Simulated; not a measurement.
# Bands by layer and vacuum level of monolayer T-HfS2, part 4 of 4

Wanted: the bands by layer, the work function or ionisation potential, and valence spectra of monolayer T-HfS2. Spin–orbit coupling is left out of the bands unless a step names it.

DFT, PBEsol, plane-wave PAW, default files, scalar-relativistic.

So far, gap on the k-mesh (eV): step 2 (relaxing the atoms) 1.25; step 4 (field of 0.05 V/Å) 1.26; step 5 (field of 0.1 V/Å) 1.26; step 6 (field of 0.2 V/Å) 1.26; step 7 (field of 0.3 V/Å) 1.26.

## 8. Field of 0.4 V/Å

A field of 0.4 V/Å is put across the sheet, as a gate would, with the atoms held; the dipole correction keeps the images out.

Contents of input.yaml:

```yaml
crystal:
  lattice:
    - [3.6396641799, 0.0, 0.0]
    - [-1.81983209, 3.1520416411, 0.0]
    - [0.0, 0.0, 17.8588062143]
  atoms:
    - { symbol: S, position: [0.3333333333, 0.6666666667, 0.579640392] }
    - { symbol: Hf, position: [0.0, 0.0, 0.5] }
    - { symbol: S, position: [0.6666666667, 0.3333333333, 0.420359608] }
kpoints:
  mp_grid: { grid: [12, 12, 1] }
  band_path:
    path:
      - [0.3333333333333, 0.3333333333333, 0.0]
      - [0.0, 0.0, 0.0]
      - [0.5, 0.0, 0.0]
      - [0.3333333333333, 0.3333333333333, 0.0]
    npoints: 16
scf:
  occupations: { method: fermi_dirac, width: 0.02 }
  n_extra_bands: 8
hamiltonian:
  xc: pbesol
  pseudopotentials: { kind: paw }
output:
  forces: true
  write_potential: true
  volumetric_format: []
  fatbands: true
efield:
  axis: 3
  dipole_correction: true
  amplitude: 0.4
```

Run with:

```bash
> dft run input.yaml --threads 4 --pin off --max-ram 11264MiB --backend cpu --events-out ev --progress --plain --runs-dir out
```

Numbers of over 12 decimals in the logs are rounded to 6 here.

Log:

```text
[...]
Crystal: 3 atoms, lattice volume = 204.883 Å³
Basis set: ecut = 420 eV, 3923 PW (Γ), exchange–correlation on 50×50×240 points (8 copies of the dense FFT grid, shifted against one another)
Bands: 27, of which v1, the nominal top of the filled ones, is band 19 counted from 1 (18 counted from 0)
Symmetry: 6 space group operations
k-points: 19 of 144 (time reversal used)
[...]
SCF iter   1: F=—  HF=-17373.408785 eV  |F-HF|=—  |Δ(HF+E_count)|=         —  Δρ=2.92e-2  dr2=2.71e0  ethr=3.10e-3  p=0.136 e·Å  D=1.21e-1 V/Å  ΔV_dip=-2.15 eV  dr2_dipole=1.73e-3  V_vac-E_F(+/−)=8.81/4.75 eV  ⟨swp⟩=7.6  Hψ=2739  notcnv=0
[...]
SCF iter  10: F=-17372.553740 eV  HF=-17372.553740 eV  |F-HF|=6.71e-9  |Δ(HF+E_count)|=   8.69e-8  Δρ=2.48e-6  dr2=1.33e-8  ethr=2.63e-10  p=0.118 e·Å  D=1.04e-1 V/Å  ΔV_dip=-1.86 eV  dr2_dipole=4.73e-10  V_vac-E_F(+/−)=7.82/3.49 eV  ⟨swp⟩=20.2  Hψ=4638  notcnv=0
SCF 1 converged in 10 iterations: F = -17372.553740 eV  dr2 = 1.33e-8
[...]
SCF converged after 10 iterations
Free energy (F): -17372.553740 eV
[...]
Internal energy: -17372.553740 eV  (E = F + TS)
E sigma→0 (E₀):  -17372.553740 eV
Fermi energy:    -0.793201 eV
Dipole field:    D = 0.104271 V/Å  (p = 0.118062 e·Å, saw-weighted, corrected)
Work function:   not extracted (applied field tilts the vacuum); planar V_es + V_field profile in the machine report
[...]
--- Forces (eV/Å), atoms counted from 1 ---
  atom   1  S     -0.00000000     0.00000000    -0.03367300
  atom   2  Hf    -0.00000000    -0.00000000     0.16369568
  atom   3  S      0.00000000    -0.00000000    -0.13000208
  max |Σ_I F_I| component: 2.06e-5 eV/Å
--- Band table (eV; the first three rows and the last of 19) ---
  k-point 0: bands = [... 15 lower, -4.1495, -2.2516, -1.4180, -1.4180, 0.5689, 0.5689, 1.3988, 3.4356, ... 4 higher]
  k-point 1: bands = [... 15 lower, -4.1040, -2.0867, -1.9386, -1.6285, 0.6074, 0.8322, 1.5654, 3.5523, ... 4 higher]
  k-point 2: bands = [... 15 lower, -3.9907, -2.9505, -2.0234, -1.8455, 0.4675, 1.3660, 1.9326, 3.4495, ... 4 higher]
  k-point 18: bands = [... 15 lower, -4.8759, -3.3049, -3.2002, -3.1837, 1.2567, 2.2085, 2.2215, 4.4723, ... 4 higher]
```

Wall time 12 s (4 threads of Arm Neoverse V1, shared host); peak memory 0.48 GiB.

This step gave:

* free energy: -17372.5537 eV
* Fermi energy: -0.7932 eV
* dipole of the cell along the normal: 0.118 e*A

Electronic bands along the path, in eV, zero at the valence-band maximum; v1 is the highest filled band, c1 the lowest empty one:

| point | v4 | v3 | v2 | v1 | c1 | c2 | c3 |
| --- | --- | --- | --- | --- | --- | --- | --- |
| K | -3.46 | -1.89 | -1.78 | -1.77 | 2.67 | 3.63 | 3.64 |
| halfway | -2.75 | -2.18 | -1.58 | -0.51 | 2.37 | 2.66 | 4.10 |
| Γ | -2.73 | -0.83 | 0.00 | 0.00 | 1.99 | 1.99 | 2.82 |
| halfway | -2.46 | -2.41 | -0.93 | -0.47 | 1.64 | 3.30 | 3.70 |
| M | -2.47 | -2.28 | -1.25 | -1.09 | 1.26 | 4.05 | 4.06 |
| halfway | -2.46 | -2.23 | -1.88 | -1.34 | 2.08 | 3.77 | 3.90 |
| K | -3.46 | -1.89 | -1.78 | -1.77 | 2.67 | 3.63 | 3.64 |

The electronic bands as a text plot (rows in eV, shown from -4.8 to 2.8 only):

```
    2.7 |++++++++  ++++         +    +++                      +++
    2.3 |        ++++++++++++       +                      +++
    2.0 |                  +++++++++++++                  +
    1.7 |                               +++++           ++
    1.4 |                                    +++++++++++
    1.1 |
    0.7 |
    0.4 |
    0.1 |                     *****
   -0.2 |                  ***** ****
   -0.5 |          ***********      *********
   -0.8 |       ***      * *********    **** **
   -1.2 |     **       ** *          *      ***************
   -1.5 |  ***      ***  *            **                *  ****
   -1.8 |****    ***   **               *                ********
   -2.1 |  ******  ****                  *        *** *********
   -2.4 |        **      *            **********************
   -2.8 |     *********** ************                      **
   -3.1 |  ***            ***       ****       ***********    *
   -3.4 |*****************              *******           *******
   -3.7 |*       ***   ****           *******                   *
   -4.0 | *******          ***********       **               **
   -4.3 |                                      **          ***
   -4.7 |                                        **********
         K                      Γ                    M          K
```

Side by side:

| quantity | this run | base run | difference |
| --- | --- | --- | --- |
| gap on the k-mesh (eV) | 1.2624 | 1.2620 | 4.5e-4 |

On this path the gap is indirect, 1.26 eV, with the valence top at Γ and the conduction bottom at M. The least direct gap is 1.99 eV.

## 9. Summary of results

- ionisation potential: 6.39 eV
- electron affinity (Kohn–Sham): 5.13 eV

The valence top of monolayer T-HfS2 lies 6.39 eV below the vacuum and the lowest empty level 5.13 eV. The gap on the path is indirect, from Γ to M. At 21.2 eV the valence spectrum has its highest listed peaks within 9.75 eV at 0.6 eV (S 3p), 1.2 eV (S 3p), 2.4 eV (Hf 5d) and 3.3 eV (S 3p). At 1486.7 eV the valence spectrum has its highest listed peak within 13 eV at 11.8 eV (Hf 4f). The shell named is the one with most of the intensity, cross sections included, not always the one with most states there. In the main run, from 1486.7 eV towards hard X-rays the S 3s share grows by 12 points, as its cross section falls more slowly with photon energy than those of the shells it gains on. With a field of 0.4 V/Å along the normal, the gap stays within 0.02 eV. The structure comes from a computed Materials Project entry, not from a measurement. The in-plane lattice is the parent's, not this functional's own, and band edges are sensitive to such strain. Semilocal functionals put filled localised shells such as Hf 4f too near the top of the filled states. Spin–orbit coupling is left out, which matters for the heavy atoms here. The affinity uses the Kohn–Sham gap, which is too small, so the true affinity is lower and the true ionisation potential usually higher.

[Logs are printed without paths, hosts, clocks, repeated set-up lines and the standing remarks that a program may print on its own settings, such as how far it seeks lower states.]

[Hosts, paths, dates, database ids (printed as entryN), source tags and the programs' standing remarks are cut or masked in the printed files.]

[Maps of the electrostatic potential energy from the program leave out the sawtooth potential of an applied field or a dipole correction, so their vacuum need not be flat; work functions include it.]
